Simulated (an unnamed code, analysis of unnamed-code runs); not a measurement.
**Where Be_Al puts its levels in the gap of AlN (P6_3mc)**

Aim: at which Fermi levels does Be_Al in AlN (P6_3mc) change its charge? The model is a cell of 96 host atoms with 1 Al taken out and 1 Be put in.

Method: place-levels on LDA runs: charge-transition levels and formation energies with image-charge correction and potential alignment at the atomic sites, in the unnamed code.

## Step 1: Starting point

The cell holds 96 atoms: 47 Al, 48 N and 1 Be. Its edges and angles: a = 10.700 Å, b = 10.700 Å, c = 9.887 Å, α = 90.0°, β = 90.0°, γ = 120.0°. It derives from AlN (space group P6_3mc). Nearest the centre at fractional (0.667, 0.667, 0.499): Be77 at 0.00 Å, N82 at 1.88 Å, N84 at 1.88 Å, N83 at 1.88 Å, N92 at 1.89 Å, Al85 at 3.05 Å, Al73 at 3.05 Å, Al87 at 3.05 Å.

The host's dielectric constants go in as inputs: (4.50, 4.50, 4.73) for the electrons alone, (8.21, 8.21, 9.77) with the ions, from a response run on this crystal (DFPT, PBEsol) at that run's own cell.

The cell's shortest repeat is 9.9 Å.

## Step 2: What was run first

Levels follow from differences of total energies between charge states, each relaxed by itself.

Random displacements of about 0.05 Å break the site symmetry at the start, so that the relaxation can reach a distorted minimum if there is one. Forces are taken at the zone centre alone. The cell holds 1 electron more than the neutral one, with a uniform background that keeps it neutral on the whole.

The sampling was tested on the host first: at the k-points planned (1x1x1 Gamma-centred) its energy lies 0.004 eV an atom from the dense-mesh value, under the bound of 0.02 eV set for this test; that bounds the host's error, not the defect's.

One of the inputs; charge, spin and start change from state to state.

File qm1.relax_smeared/input.yaml:

```yaml
crystal:
  lattice:
    - [4.63315671, 2.67495427, 0.0]
    - [-4.63315671, 2.67495427, 0.0]
    - [0.0, 0.0, 4.94327145]
  atoms:
    - { symbol: Al, position: [0.0, 0.33333333, 0.49700755] }
    - { symbol: Al, position: [0.33333333, 0.0, 0.49700755] }
    - { symbol: Al, position: [0.66666667, 0.66666667, 0.49700755] }
    - { symbol: Al, position: [0.0, 0.66666667, 0.99700755] }
    - { symbol: Al, position: [0.33333333, 0.33333333, 0.99700755] }
    - { symbol: Al, position: [0.66666667, 0.0, 0.99700755] }
    - { symbol: "N", position: [0.0, 0.66666667, 0.37899245] }
    - { symbol: "N", position: [0.33333333, 0.33333333, 0.37899245] }
    - { symbol: "N", position: [0.66666667, 0.0, 0.37899245] }
    - { symbol: "N", position: [0.0, 0.33333333, 0.87899245] }
    - { symbol: "N", position: [0.33333333, 0.0, 0.87899245] }
    - { symbol: "N", position: [0.66666667, 0.66666667, 0.87899245] }
  supercell: [2, 2, 2]
  defects: [{ substitution: { at: 76, symbol: Be } }]
total_charge: -1
basis:
  ecutwfc: 420
  xc_grid: 2
hamiltonian:
  xc: lda
kpoints:
  mp_grid: { grid: [1, 1, 1] }
scf:
  occupations: { method: fermi_dirac, width: 0.01 }
  max_iter: 100
output:
  forces: true
  charged_corrections: { epsilon: [4.5, 4.5, 4.73], static_epsilon: [8.21, 8.21, 9.77] }
relax:
  f_tol: 0.01
  max_steps: 80
  random_displacement: { amplitude: 0.05, seed: 7285 }
checkpoint:
  write: "../qm1.relax_smeared.run"
  compress: false
  write_wavefunctions: true
  write_every: 100000
```

On the command line:

```bash
$ dft run input.yaml --threads 4 --pin off --max-ram 8478MiB --backend cpu --events-out ev --progress --plain --runs-dir out
```

The run of this state that the levels use, under LDA:

File qm1.point/input.yaml:

```yaml
crystal:
  checkpoint: "../qm1.relax_smeared.run"
  host: checkpoint
total_charge: -1
basis:
  ecutwfc: 420
  xc_grid: 2
hamiltonian:
  xc: lda
kpoints:
  mp_grid: { grid: [1, 1, 1] }
scf:
  occupations: { method: fermi_dirac, width: 0.01 }
  max_iter: 100
output:
  forces: true
  eigenvalues: true
  charged_corrections:
    epsilon: [4.5, 4.5, 4.73]
    static_epsilon: [8.21, 8.21, 9.77]
    defect_position: [0.666667, 0.666667, 0.498504]
  eigenstates: { localisation: true }
  populations: true
  band_densities: [{ bands: [v1, v1] }, { bands: [c1, c1] }]
  write_density: true
  write_potential: true
  volumetric_format: npy
checkpoint:
  write: "../qm1.point.run"
  compress: false
  write_wavefunctions: false
  write_every: 100000
```

Relaxations under LDA at the zone centre alone; times on 4 threads of Arm Neoverse V1, shared host:

| charge | moment (μB) | occupations | outcome | steps | largest displacement against the far atoms (Å) | time |
| --- | --- | --- | --- | --- | --- | --- |
| 0 | 1 | fermi-dirac | converged | 6 | 0.08 | 92 s |
| −1 | 0 | fermi-dirac | converged | 5 | 0.07 | 32 s |

Single points under LDA at the zone centre alone; times on 4 threads of Arm Neoverse V1, shared host:

| charge | moment (μB) | occupations | outcome | time |
| --- | --- | --- | --- | --- |
| 0 | 1 | fermi-dirac | converged | 35 s |
| −1 | 0 | fermi-dirac | converged | 13 s |

Distances (Å) from Be77 to the nearest atoms after relaxation with LDA:

| charge | moment (μB) | 1. | 2. | 3. | 4. | 5. | 6. |
| --- | --- | --- | --- | --- | --- | --- | --- |
| −1 | 0 | N 1.81 | N 1.82 | N 1.82 | N 1.82 | Al 2.97 | Al 2.97 |
| 0 | 1 | N 1.78 | N 1.78 | N 1.79 | N 1.90 | Al 2.97 | Al 2.97 |

## Step 3: place-levels, LDA

A charged cell interacts with its images and the background, and its potential has another zero than the host's. place-levels removes the first by a point-charge model, screened by the static dielectric constant since the ions have relaxed around the charge, and the second by comparing potentials at atoms far from the defect.

The host is a run of the defect-free crystal in the same cutoffs, grids and k-points, so that basis and sampling errors cancel in part in the differences. Its band edges come from a run of the primitive cell that searches the zone for them. The host is run in a cell of 12 atoms on a matching mesh. Chemical potentials are energies per atom of Al (fcc) and Be (hcp), run with the same functional and cutoff.

File levels.point.yaml:

```yaml
host:
  run: host.point.run
  levels_from: { run: edges.point.run }
states: [q0_M1.point.run, qm1.point.run]
geometry_from:
  q0_M1.point.run: q0_M1.relax_smeared.run
  qm1.point.run: qm1.relax_smeared.run
  host.point.run: host.relax.run
chemical_potentials:
  Al:
    energy: -512.883432
    dataset: <sha256 of the dataset>
  Be:
    energy: -88.236879
    dataset: <sha256 of the dataset>
epsilon: [4.5, 4.5, 4.73]
static_epsilon: [8.21, 8.21, 9.77]
vertical:
  - { from: qm1.point.run, to: qm1.point_neutral.run }
```

On the command line:

```bash
$ dft place-levels levels.point.yaml -- --threads 4 --pin off --max-ram 8478MiB
```

Numbers of over 12 decimals in the logs are rounded to 6 here.

What it wrote:

```text
[... repeated set-up lines and file paths are left out, and long positions are rounded to six places ...]
(0/-1) 0.373 eV above the valence edge, 4.043 eV under the conduction edge
formation energy of charge 0: +3.305 eV with the Fermi level at the valence edge
formation energy of charge -1: +3.678 eV with the Fermi level at the valence edge
vertical -1 to 0: no energy, since no alignment is typed
  the change from vertical[0].from (qm1.point.run) to vertical[0].to (qm1.point_neutral.run): by its potential at epsilon [4.5, 4.5, 4.73] it stands at 0.667 0.666 0.554, with an rms radius of about 5.2 Å (2.6 2.6 3.7 Å across the planes of the cell's [...]
  edges by lda of host.levels_from (edges.point.run), its mesh sampled to repeats of 29.66 Å (the valence edge -0.005 eV and the conduction edge -0.003 eV from those of the host's own run), gap 4.416 eV; the host is sampled to repeats of 9.89 Å
  the defect's cells are sampled to repeats of 9.89 Å, like sampling
  charge 0: +0.000 eV for its dipole among its images, +0.000 omitted
  charge -1: -42277.2889 eV with its correction of +0.327 eV, at epsilon [8.21, 8.21, 9.77], aligned at sites: -0.0895 eV, mean over 48 atomic sites at or beyond 4.94 Å from the defect at [0.6667, 0.6667, 0.4985], with -0.000512 for the charge's moments and [...]
  of states[0] (q0_M1.point.run): its only k-point is the zone centre, where a defect's energies can be off by tenths of an eV or more: see "From the zone centre to a mesh" in the quickstart
  of states[1] (qm1.point.run): it parts from the run at its places by a charge that spreads by about 3.7 Å along one vector (1.7 Å or more is wide), by its potential at epsilon [4.5, 4.5, 4.73], taken for that of held ions (one typed too small widens it), [...]
  of vertical[0].from (qm1.point.run): its only k-point is the zone centre, where a defect's energies can be off by tenths of an eV or more: see "From the zone centre to a mesh" in the quickstart; [...]
  of vertical[0].to (qm1.point_neutral.run): its only k-point is the zone centre, where a defect's energies can be off by tenths of an eV or more: see "From the zone centre to a mesh" in the quickstart
```

It took 0.28 s on 4 threads of Arm Neoverse V1, shared host.

Levels between the charges placed, in eV above the valence top:

|  | gap (eV) | (0/−1) |
| --- | --- | --- |
| LDA | 4.42 | 0.37 |

Corrections by state:

| charge | moment (μB) | image terms and alignment (eV) | band filling (eV) | ε used | over the lowest of its charge, as the program ranks them, band filling apart (eV) |
| --- | --- | --- | --- | --- | --- |
| 0 | 1.0 | 0.000 | - | - | 0.000 |
| −1 | 0.0 | 0.327 | - | principal values (8.21, 8.21, 9.77) | 0.000 |

The charged structures listed were also run neutral, and place-levels reads from each pair, by the potential or the spins, how wide the charge is by which they differ; that can be the carrier of either run.

| charge | rms radius (Å) | spread where it is widest against the cell (Å) | wide from (Å) | reading |
| --- | --- | --- | --- | --- |
| −1 | 5.2 | 3.70 | 1.71 | wide |

The neutral runs of these pairs need not share the spin of the lowest neutral state, and very wide values only mean spread over the cell.

From the program's caveats on the states, each cut to its opening words:

- charge 0 (1 μB), −1: its only k-point is the zone centre, where a defect's energies can be off by tenths of an eV or more
- charge −1: it parts from the run at its places by a charge that spreads by about 3.7 Å along one vector (1.7 Å or more is wide), by its potential at epsilon [4.5, 4.5, [...]

The host's formation energy from the elements is -1.699 eV per atom; it sets how far the chemical potentials can move.

Limit set by the element alone; other compounds of these elements are not counted. Chemical potentials from the elements' reference states: Al 0.00 eV, N -3.40 eV, Be 0.00 eV. Formation energies (Al-rich), with the Fermi level at the valence top and at the conduction bottom (gap 4.42 eV):

| charge | at valence top (eV) | at conduction bottom (eV) | correction included (eV) |
| --- | --- | --- | --- |
| 0 | 3.30 | 3.30 | 0.00 |
| −1 | 3.68 | -0.74 | 0.33 |

(Fermi level (eV), lowest formation energy (eV)): (0.00, 3.30), (0.40, 3.28), (0.80, 2.88), (1.20, 2.47), (1.60, 2.07), (2.01, 1.67), (2.41, 1.27), (2.81, 0.87), (3.21, 0.47), (3.61, 0.06), (4.01, -0.34), (4.42, -0.74)

Limit set by the element alone; other compounds of these elements are not counted. Chemical potentials from the elements' reference states: N 0.00 eV, Al -3.40 eV, Be 0.00 eV. Formation energies (N-rich), with the Fermi level at the valence top and at the conduction bottom (gap 4.42 eV):

| charge | at valence top (eV) | at conduction bottom (eV) | correction included (eV) |
| --- | --- | --- | --- |
| 0 | -0.09 | -0.09 | 0.00 |
| −1 | 0.28 | -4.14 | 0.33 |

| Fermi level (eV) | lowest formation energy (eV) |
| --- | --- |
| 0.00 | -0.09 |
| 0.40 | -0.12 |
| 0.80 | -0.52 |
| 1.20 | -0.92 |
| 1.60 | -1.32 |
| 2.01 | -1.73 |
| 2.41 | -2.13 |
| 2.81 | -2.53 |
| 3.21 | -2.93 |
| 3.61 | -3.33 |
| 4.01 | -3.73 |
| 4.42 | -4.14 |

## Step 4: Summary of results

* gap of the host: 4.42 eV (LDA)
* level (0/minus 1): 0.37 eV above the valence top
* lowest of the charges placed, just above the valence top (0.02 eV): 0
* lowest of the charges placed, just below the conduction bottom (0.02 eV): −1
* lowest formation energy at mid-gap of the charges run, Al-rich: 1.47 eV
* lowest formation energy at mid-gap of the charges run, N-rich: -1.93 eV

In words: Of the charges placed (−1 and 0), the lowest changes at 0.37 eV (0/−1) above the valence top, in a gap of 4.42 eV. Charges above 0 and below −1 were not placed, so these runs say nothing of levels that involve them. States placed: 0 at 1 μB; −1 at 0 μB. Other spin states or structures, where not listed, weren't placed. Be is taken at its element; compounds, which aren't counted here, bound the chemical potentials and would shift these formation energies. The lowest formation energy (N-rich) is negative across the gap, so the defect would form by itself: these chemical potentials lie beyond what competing compounds allow, or the host is unstable against it. Limits: sampling at the zone centre alone can move energies of charged and open-shell states by tenths of an eV or more in cells of this size; LDA makes the gap too small and tends to spread out bound carriers; where a gas molecule sets a chemical potential or the host's formation energy, its binding is uncorrected.

[Logs are printed without paths, hosts, clocks, repeated set-up lines and the standing remarks that a program may print on its own settings, such as how far it seeks lower states.]

[Hosts, paths, dates, database ids (printed as entryN), source tags and the programs' standing remarks are cut or masked in the printed files.]

[Where a table of states has a column of steps, it counts the stored structures, which are thinned; the runs took as many ionic steps or more.]

[A defect's name tells the site on which it was built; relaxed atoms can leave that site.]

[For some hosts the program warned that the k-mesh of the response run may be too coarse for force constants and the static dielectric constant; such warnings are not shown here.]
